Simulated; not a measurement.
## Cl_P (+1) in a 54-atom cell of GaP (F-43m)

Wanted: the geometry of Cl_P at charge +1 in GaP (F-43m), and the states that it brings. We take a cell of 54 host atoms with 1 P taken out and 1 Cl put in.

Method: plane-wave PAW DFT, r2SCAN and HSE06; relaxation and single points of a defect supercell at fixed charge in a uniform background.

## (1) Starting point

The cell holds 54 atoms: 27 Ga, 26 P and 1 Cl. Cell: a = 11.565 Å, b = 11.565 Å, c = 11.565 Å, α = 60.0°, β = 60.0°, γ = 60.0°. It derives from GaP (space group F-43m). Nearest the centre at fractional (0.583, 0.583, 0.250): Cl26 at 0.00 Å, Ga33 at 2.36 Å, Ga45 at 2.36 Å, Ga49 at 2.36 Å, Ga51 at 2.36 Å, P8 at 3.85 Å, P20 at 3.85 Å, P10 at 3.85 Å. The cell carries charge +1.

Structure file:

```xyz
54
Lattice="0.0000 8.1774 8.1774 8.1774 0.0000 8.1774 8.1774 8.1774 0.0000" Properties=species:S:1:pos:R:3 pbc="T T T"
Ga    0.0000    0.0000    0.0000
P     4.0887    4.0887    4.0887
Ga    2.7258    2.7258    0.0000
P     6.8145    6.8145    4.0887
Ga    5.4517    5.4517    0.0000
P     9.5404    9.5404    4.0887
Ga    2.7258    0.0000    2.7258
P     6.8145    4.0887    6.8145
Ga    5.4516    2.7258    2.7258
P     9.5403    6.8145    6.8145
Ga    8.1774    5.4517    2.7258
P    12.2662    9.5404    6.8145
Ga    5.4517    0.0000    5.4517
P     9.5404    4.0887    9.5404
Ga    8.1774    2.7258    5.4517
P    12.2662    6.8145    9.5404
Ga   10.9033    5.4517    5.4517
P    14.9920    9.5404    9.5404
Ga    0.0000    2.7258    2.7258
P     4.0887    6.8145    6.8145
Ga    2.7258    5.4516    2.7258
P     6.8145    9.5403    6.8145
Ga    5.4517    8.1774    2.7258
P     9.5404   12.2662    6.8145
Ga    2.7258    2.7258    5.4516
Cl    6.8145    6.8145    9.5403
Ga    5.4516    5.4516    5.4516
P     9.5403    9.5403    9.5403
Ga    8.1774    8.1774    5.4516
P    12.2662   12.2662    9.5403
Ga    5.4517    2.7258    8.1774
P     9.5404    6.8145   12.2662
Ga    8.1774    5.4516    8.1774
P    12.2662    9.5403   12.2662
Ga   10.9033    8.1774    8.1774
P    14.9920   12.2662   12.2662
Ga    0.0000    5.4517    5.4517
P     4.0887    9.5404    9.5404
Ga    2.7258    8.1774    5.4517
P     6.8145   12.2662    9.5404
Ga    5.4517   10.9033    5.4517
P     9.5404   14.9920    9.5404
Ga    2.7258    5.4517    8.1774
P     6.8145    9.5404   12.2662
Ga    5.4516    8.1774    8.1774
P     9.5403   12.2662   12.2662
Ga    8.1774   10.9033    8.1774
P    12.2662   14.9920   12.2662
Ga    5.4517    5.4517   10.9033
P     9.5404    9.5404   14.9920
Ga    8.1774    8.1774   10.9033
P    12.2662   12.2662   14.9920
Ga   10.9033   10.9033   10.9033
P    14.9920   14.9920   14.9920
```

The host's dielectric constants go in as inputs: 10.68 for the electrons alone, 12.72 with the ions, computed on the host (DFPT, PBEsol).

The cell's shortest repeat is 11.6 Å.

The run is spin-polarised, with the moment locked to 1 μB.

## (2) Relaxing the atoms, r2SCAN

Random displacements of about 0.05 Å break the site symmetry at the start, so that the relaxation can reach a distorted minimum if there is one. Forces are taken on a 2×2×2 shifted mesh. The cell holds 1 electron fewer than the neutral one, with a uniform background that keeps it neutral on the whole. The electron count is odd, so at least one spin is unpaired; this run locks the moment at 1 μB.

qp1_M1.relax/input.yaml reads:

```yaml
crystal:
  lattice:
    - [0.0, 2.7258125, 2.7258125]
    - [2.7258125, 0.0, 2.7258125]
    - [2.7258125, 2.7258125, 0.0]
  atoms:
    - { symbol: Ga, position: [0.0, 0.0, 0.0] }
    - { symbol: P, position: [0.75, 0.75, 0.75] }
  supercell: [3, 3, 3]
  defects: [{ substitution: { at: 25, symbol: Cl } }]
total_charge: 1
basis:
  ecutwfc: 500
  xc_grid: 2
hamiltonian:
  xc: r2scan
  pseudopotentials: { kind: paw, paw: { folder: soft_1 } }
kpoints:
  mp_grid: { grid: [2, 2, 2], shift: [0.5, 0.5, 0.5] }
magnetization:
  spin_polarized: true
  initial_magnetization: 1
  spin_locking: { lock_magnetization: hard }
scf:
  occupations: { method: fixed }
  max_iter: 60
output:
  forces: true
  charged_corrections:
    epsilon: 10.68
    static_epsilon: 12.72
    defect_position: [0.583333, 0.583333, 0.25]
relax:
  f_tol: 0.02
  max_steps: 60
  random_displacement: { amplitude: 0.05, seed: 7305 }
checkpoint:
  write: "../qp1_M1.relax.run"
  compress: false
  write_wavefunctions: true
  write_every: 100000
```

Launch:

```console
$ dft run input.yaml --threads 32 --pin off --max-ram 84787MiB --backend cuda --events-out ev --progress --plain --runs-dir out --max-vram 78GiB
```

Numbers of over 12 decimals in the logs are rounded to 6 here.

The program printed:

```text
[... repeated set-up lines and file paths are left out, and long positions are rounded to six places ...]
Warning: This run holds its total moment fixed (magnetization.spin_locking.lock_magnetization: hard) and mixes its density by anderson or broyden (scf.mixing.algorithm, typed or taken by auto). [...]
Engine: dft, aarch64-unknown-linux-gnu
Pseudopotentials: kind: paw
Pseudopotential: Ga, paw, valence charge 13, recommended cutoff 500 eV (meta_gga), soft_1/Ga.paw
Pseudopotential: P, paw, valence charge 5, recommended cutoff 500 eV (meta_gga), soft_1/P.paw
Pseudopotential: Cl, paw, valence charge 7, recommended cutoff 500 eV (meta_gga), soft_1/Cl.paw
Functional definition: r2SCAN
  parameter k0 = 0.174
  parameter k1 = 0.065
  parameter a1 = 4.9479
  exchange = r2scan_x(k0 = k0, k1 = k1, a1 = a1)
  correlation = r2scan_c
[...]
Crystal: 54 atoms, lattice volume = 1093.658 Å³
Basis set: ecut = 500 eV, 27725 PW (Γ), exchange–correlation on 180×180×180 points (8 copies of the dense FFT grid, shifted against one another)
Bands: 298, of which v1, the nominal top of the filled ones, is band 244 counted from 1 (243 counted from 0)
Symmetry: 1 space group operations
k-points: 4 of 8 (time reversal used)
Non-local potential: Ga, projectors of the file, l = 0: 2, l = 1: 2, l = 2: 3, l = 3: 1
Non-local potential: P, projectors of the file, l = 0: 2, l = 1: 2, l = 2: 1
Non-local potential: Cl, projectors of the file, l = 0: 2, l = 1: 2, l = 2: 1
PAW form: soft (Blöchl's): semilocal exchange-correlation on the pseudo side does not see the compensation charge
PAW frozen core: Ga, regenerated for the run's functional (the file was generated under x = pbe(κ = 0.804, μ = 0.219515), c = pbe(β = 0.066725))
PAW frozen core: P, regenerated for the run's functional (the file was generated under x = pbe(κ = 0.804, μ = 0.219515), c = pbe(β = 0.066725))
PAW frozen core: Cl, regenerated for the run's functional (the file was generated under x = pbe(κ = 0.804, μ = 0.219515), c = pbe(β = 0.066725))
PAW one-centre angular grid: Ga, 590 points (default); XC on 160 Gauss nodes
PAW one-centre angular grid: P, 302 points (default); XC on 160 Gauss nodes
PAW one-centre angular grid: Cl, 302 points (default); XC on 160 Gauss nodes
Initial density: superposition of atomic densities (chi_scale 0.1, normalization cell, long waves kept (reshape's long-wave potential 0.41 eV rms))
Starting moments: Σ|m| = 1 μB on 54 of 54 sites
Initial wavefunctions: pseudopotential atomic-orbital guess
[...]
Functional: x = r2scan, c = r2scan; τ floored in thin density (d = 2e-4 eV/Å³)
SCF iter   1: F=—  HF=-123203.232188 eV  |Δ(HF+E_count)|=         —  Δρ=3.05e-2 (↑2.89e-2 ↓3.05e-2)  dr2=6.60e1  dr2_τ=2.03e-1  dr2_m=2.03e-2  M=1.000 μB ∫|m|=1.007 μB  Hψ=7404
preconditioner: auto → Resta (q_TF=auto, 2.384 Å⁻¹)  ε∞=3.9  [insulator: Δε(μ)=0.062 eV  Ē_g=14.538 eV  n_scr=258 (ndim 8)  ℏωp=24.8 eV  f_vac=0.000  ε∞_Penn≈3.9]
spin=Collinear: Resta preconditioning applied to the charge; magnetization (m = ρ↑ − ρ↓) channel mixes plain (no charge-response kernel on spin).
SCF iter   2: F=—  HF=-123194.790239 eV  |Δ(HF+E_count)|=    8.44e0  Δρ=2.08e-2 (↑2.08e-2 ↓2.06e-2)  dr2=2.51e1  dr2_τ=3.06e-2  dr2_m=2.61e-3  M=1.000 μB ∫|m|=1.036 μB  Hψ=4656  κ⁻¹=1.0e0(r=1)
[...]
SCF iter  13: F=-123191.544829 eV  HF=-123191.544828 eV  |Δ(HF+E_count)|=   1.60e-6  Δρ=6.96e-6 (↑6.96e-6 ↓6.45e-6)  dr2=1.11e-6  dr2_τ=7.83e-9  dr2_m=2.76e-8  M=1.000 μB ∫|m|=1.138 μB  Hψ=6632
SCF 1 converged in 13 iterations: F = -123191.544829 eV  dr2 = 1.11e-6
  greatest PAW one-centre occupation: 0.994 electrons in one spin orbital (limit 2), on the Ga atom at site 50 (counted from 0), in its partial waves of l = 2
relax step   1: F+E_penalty+E_count = -123191.54482860 eV  Δ(F+E_penalty+E_count) = +0.000e0 eV  max|allowed force component| = 2.018e0 eV/Å  Δτ_max = 0.0000 Å  (13 SCF iters, dr2 threshold 1.00e-5 eV, accepted)
[... the SCF cycles and remarks between the steps are left out from here to the last step ...]
relax step   2: F+E_penalty+E_count = -123193.46875021 eV  Δ(F+E_penalty+E_count) = -1.924e0 eV  max|allowed force component| = 7.181e-1 eV/Å  Δτ_max = 0.1750 Å  (9 SCF iters, dr2 threshold 1.00e-4 eV, accepted)
relax step   3: F+E_penalty+E_count = -123193.79939902 eV  Δ(F+E_penalty+E_count) = -3.306e-1 eV  max|allowed force component| = 1.755e-1 eV/Å  Δτ_max = 0.1084 Å  (9 SCF iters, dr2 threshold 3.22e-5 eV, accepted)
relax step   4: F+E_penalty+E_count = -123193.81979398 eV  Δ(F+E_penalty+E_count) = -2.039e-2 eV  max|allowed force component| = 2.138e-2 eV/Å  Δτ_max = 0.0467 Å  (9 SCF iters, dr2 threshold 1.93e-6 eV, accepted)
[...]
SCF 5 converged in 8 iterations: F = -123193.820101 eV  dr2 = 1.97e-8
relax step   5: F+E_penalty+E_count = -123193.82010062 eV  Δ(F+E_penalty+E_count) = -3.066e-4 eV  max|allowed force component| = 6.422e-3 eV/Å  Δτ_max = 0.0060 Å  (8 SCF iters, accepted)
[...]
SCF iter   2: F=-123193.820101 eV  HF=-123193.820101 eV  |Δ(HF+E_count)|=   1.19e-8  Δρ=5.02e-7 (↑5.02e-7 ↓4.96e-7)  dr2=1.13e-8  dr2_τ=3.74e-11  dr2_m=1.18e-11  M=1.000 μB ∫|m|=1.090 μB  Hψ=5341
SCF 6 converged in 2 iterations: F = -123193.820101 eV  dr2 = 1.13e-8
[...]
NSCF: frozen V_eff on 4 k-points
the band table was solved once a step of the walk had ended and its energy, with any forces and stress, was formed, with the checks that follow a solve (8451 applications of the Hamiltonian). They found nothing against the state; [...]
SCF converged after 2 iterations
Stability not checked: this state was not tested for a lower state beside it, because the mixer in use, unlike msr1, does not test its closes by its own steps (another_mixer; see scf.mixing.algorithm and scf.lower_state_search)
Magnetization: 1.0000 μB (244.0000 up, 243.0000 down)
Absolute magnetization: 1.0822 μB (∫|ρ↑−ρ↓|, with the PAW one-centre terms)
Spin contamination: 0.0018 ħ² per cell (⟨S²⟩ above its minimum at these occupations)
Per-site moments (μB) at R_I (Å): [(0.00110484, 0.971933), (0.000125387, 0.972153), (0.00743551, 0.972089), [... 6 left out ...]
Free energy (F): -123193.820101 eV
Harris-Foulkes:  -123193.820101 eV  (|F-HF|=1.21e-8)
Internal energy: -123193.820101 eV  (E = F + TS)
E sigma→0 (E₀):  -123193.820101 eV
Fermi energy:    8.535449 (↑ 8.621215, ↓ 6.659890) eV
--- Per-component energies (eV) ---
  E_band       = -1860.588219
  E_kinetic    = 4936.125411
  E_local      = -45456.674109  (includes V_loc(G=0)·N_el)
  E_nonlocal   = -1598.729580
  E_hartree    = 27541.290800
  E_xc         = -3421.041225
  E_vxc        = -3373.674659  (∫ρ·V_xc dr)
  E_paw        = -69569.367511  (= ΣΔE_a)
  E_vpaw       = -11612.243281  (= ΣTr[D̂ρ^β])
  E_aug_tail   = 0.000854  (compensation charges beyond the density's cutoff)
  E_vtau       = 162.024474  (kinetic-family band-sum trace: ∫τ·v_τ [+ j·A + Jᵃ·Aᵃ] dr)
  E_ewald      = -35605.293672
  E_core_change = -20.131069  (= ΣΔE_core)
  E_smearing   = -0.000000  (= −TS)
  E_closure    = -0.000000  (closes the sum)
  E_deformation_potential = 13.439342  (in the stress; not in F)
  Σ components = -123193.820101   (vs F -123193.820101, Δ=0.00e0)
--- Forces (eV/Å), atoms counted from 1 ---
  atom   1  Ga    -0.00169261    -0.00176429     0.00050879
  atom   2  P     -0.00081699    -0.00085181     0.00332131
  [... 4 atoms left out ...]
  [... 48 more lines of this table ...]
  max |Σ_I F_I| component: 4.68e-4 eV/Å
--- Charged-cell corrections in eV (Makov–Payne, q = +1.000 e, ε = 12.720) ---
  F (periodic)     = -123193.820101  (uncorrected; the corrections below are reported, never added to it)
  E_corr1          = +0.158677  (monopole, q²α_M/2εL)
  F Makov-Payne    = -123193.661424  (F + E_corr1; no measured alignment; for a localised charge, not one spread in a band: unchecked)
  no potential alignment in this run, which stands beside a crystal: run the host's input off dft write-host-input, and read the two finished runs by dft place-levels (neither reads a slab, a wire or a sheet, whose cell leaves a vacuum)
--- Band table (eV; the first three rows and the last of 8) ---
  k-point 0 ↑: bands = ["-10.4297", "-8.4811", "-8.4501", "-8.4500", "-8.4331", "-8.4326", "-8.4008", "-8.4005", "-8.3970", "-8.3948", [... rest cut ...]
  k-point 1 ↑: bands = ["-10.4296", "-8.4810", "-8.4502", "-8.4500", "-8.4329", "-8.4316", "-8.4004", "-8.3974", "-8.3973", "-8.3966", [... rest cut ...]
--- Relaxed structure (5 steps of the walk, 5 accepted, 0 SCFs on fresh bases) ---
  F+E_penalty+E_count = -123193.82010062 eV   max|allowed force component| = 6.422e-3 eV/Å
  atoms:
    - { symbol: Ga, position: [0.000152, 0.000175, 0.000500] }
    - { symbol: P, position: [0.250191, 0.250225, 0.250183] }
    [... 4 atoms left out ...]
  [... 48 more lines of this table ...]
```

Elapsed: 21 s, on 1 × NVIDIA GB200 with 32 threads of Arm Neoverse V2, shared host; peak memory 5.1 GiB; 1.7 min of CPU time.

Step by step:

```csv
step,energy less that of the first step (eV),largest force component (eV/Å)
1,0.0000,2.0176
2,-1.9239,0.7181
3,-2.2546,0.1755
4,-2.2750,0.0214
5,-2.2753,0.0064
```

The atoms that moved most (Å, from the sites as typed, ahead of the random displacement, the mean shift of all atoms taken out):

```csv
atom,dx,dy,dz,length
Ga51,0.159,0.159,0.158,0.275
Ga49,-0.153,-0.154,0.159,0.269
Ga45,-0.153,0.159,-0.153,0.269
Ga33,0.159,-0.153,-0.153,0.268
P22,0.021,0.011,-0.012,0.027
P38,-0.012,0.011,0.021,0.027
P36,0.021,-0.013,0.011,0.027
P14,0.011,-0.012,0.021,0.027
```

The largest force component ends at 0.0064 eV/Å, within the tolerance of 0.02 eV/Å. The energy fell by 2.28 eV, counted from the randomly displaced start.

Neighbours of Cl26 at the end:

```csv
atom,distance (Å)
Ga33,2.628
Ga45,2.630
Ga49,2.630
Ga51,2.636
P8,3.870
P32,3.870
P28,3.870
P44,3.870
P20,3.870
P10,3.871
P30,3.871
P14,3.871
P22,3.871
P36,3.872
P38,3.872
P48,3.872
```

## (3) Levels and charges at this geometry

This run also reports how far each state near the gap is spread, and the spin density at the nuclei.

qp1_M1.semi/input.yaml reads:

```yaml
crystal:
  checkpoint: "../qp1_M1.relax.run"
  host: checkpoint
total_charge: 1
basis:
  ecutwfc: 500
  xc_grid: 2
hamiltonian:
  xc: r2scan
  pseudopotentials: { kind: paw, paw: { folder: soft_1 } }
kpoints:
  mp_grid: { grid: [2, 2, 2], shift: [0.5, 0.5, 0.5] }
magnetization:
  spin_polarized: true
  initial_magnetization: 1
  spin_locking: { lock_magnetization: hard }
scf:
  occupations: { method: fixed }
  max_iter: 60
output:
  forces: true
  charged_corrections:
    epsilon: 10.68
    static_epsilon: 12.72
    defect_position: [0.583333, 0.583333, 0.25]
  eigenvalues: true
  eigenstates: { localisation: true }
  efg: {}
checkpoint:
  read: "../qp1_M1.relax.run"
  write: "../qp1_M1.semi.run"
  compress: false
  write_wavefunctions: false
  write_every: 100000
```

The program printed:

```text
[...]
crystal.checkpoint: the structure is that of <dir>, a `relax` run, at its step 5: its result, under r2scan at a charge of 1 e; 54 atoms read, 0 with a starting moment; crystal.structure_sha256 for this input is
[...]
device memory: the entry about to start is reckoned to put 24.9 GiB on a device that reports 182.5 GiB free (of which the cap on the GPU budget leaves the run 78.0 GiB)
GPU FFT provider: cuFFT
GPU libraries: cuBLAS 13.8.1, cuFFT 12.4.0, cuSOLVER 12.3.2
GPU matrix products: emulated (plane waves: as basis.precision tells), large ones in fixed point in workspaces of 1.00 GiB
Crystal: 54 atoms, lattice volume = 1093.658 Å³
Basis set: ecut = 500 eV, 27725 PW (Γ), exchange–correlation on 180×180×180 points (8 copies of the dense FFT grid, shifted against one another)
Bands: 298, of which v1, the nominal top of the filled ones, is band 244 counted from 1 (243 counted from 0)
Symmetry: 1 space group operations
[...]
k-points: 4 of 8 (time reversal used)
[...]
Stability of the state it starts from, as read at its close in the collinear treatment: not read, because the mixer in use, unlike msr1, does not test its closes by its own steps (another_mixer); its run was given moments
Starting moments: Σ|m| = 1 μB on 54 of 54 sites; this step starts from the density that it was given
[...]
GPU buffer pool allocated for 729000 grid points (all kernels)
GPU transforms: local potential and band sums: pruned to the plane-wave sphere, on 90×90×90
[...]
SCF iter   1: F=—  HF=-123193.820101 eV  |Δ(HF+E_count)|=         —  Δρ=5.02e-7 (↑5.02e-7 ↓4.95e-7)  dr2=1.12e-8  dr2_τ=3.73e-11  dr2_m=1.20e-11  M=1.000 μB ∫|m|=1.090 μB  Hψ=5889
[...]
SCF iter   2: F=-123193.820101 eV  HF=-123193.820101 eV  |Δ(HF+E_count)|=   6.39e-9  Δρ=3.83e-7 (↑3.83e-7 ↓3.83e-7)  dr2=6.68e-9  dr2_τ=2.20e-11  dr2_m=9.51e-13  M=1.000 μB ∫|m|=1.090 μB  Hψ=4364
SCF 1 converged in 2 iterations: F = -123193.820101 eV  dr2 = 6.68e-9
[...]
this state was not tested for a lower state beside it, because the mixer in use, unlike msr1, does not test its closes by its own steps (another_mixer; see scf.mixing.algorithm and scf.lower_state_search)
SCF converged after 2 iterations
Magnetization: 1.0000 μB (244.0000 up, 243.0000 down)
Absolute magnetization: 1.0822 μB (∫|ρ↑−ρ↓|, with the PAW one-centre terms)
[...]
Per-site moments (μB) at R_I (Å): [(0.00110486, 0.971933), (0.00012541, 0.972153), (0.00743551, 0.972089), [... 6 left out ...]
Free energy (F): -123193.820101 eV
[...]
Internal energy: -123193.820101 eV  (E = F + TS)
E sigma→0 (E₀):  -123193.820101 eV
Fermi energy:    8.535451 (↑ 8.621217, ↓ 6.659889) eV
[...]
--- Forces (eV/Å), atoms counted from 1 ---
  atom   1  Ga    -0.00169188    -0.00176375     0.00051086
  atom   2  P     -0.00081708    -0.00085207     0.00332005
  [... 4 atoms left out ...]
  [... 48 more lines of this table ...]
  max |Σ_I F_I| component: 4.85e-4 eV/Å
--- PAW observables at the nuclei: V_zz in 10²¹ V/m², potentials from the cell's mean, atoms counted from 1 ---
  [...]
--- Charged-cell corrections in eV (Makov–Payne, q = +1.000 e, ε = 10.680 of the electrons, 12.720 with the ions) ---
[...]
E_corr1          = +0.188986  (monopole, q²α_M/2εL)
  F Makov-Payne    = n/a  (the rows are of the electrons' constant alone; dft place-levels tells what screens the charge)
[...]
--- Band table (eV; the first three rows and the last of 8) ---
[...]
```

Elapsed: 7.1 s, on 1 × NVIDIA GB200 with 32 threads; peak memory 3.3 GiB; 1.8 min of CPU time.

(Continued in part 2 of 2.)

[Logs are printed without paths, hosts, clocks, repeated set-up lines and the standing remarks that a program may print on its own settings, such as how far it seeks lower states.]

[Hosts, paths, dates, database ids (printed as entryN), source tags and the programs' standing remarks are cut or masked in the printed files.]

[A defect's name tells the site on which it was built; relaxed atoms can leave that site.]

[For some hosts the program warned that the k-mesh of the response run may be too coarse for force constants and the static dielectric constant; such warnings are not shown here.]
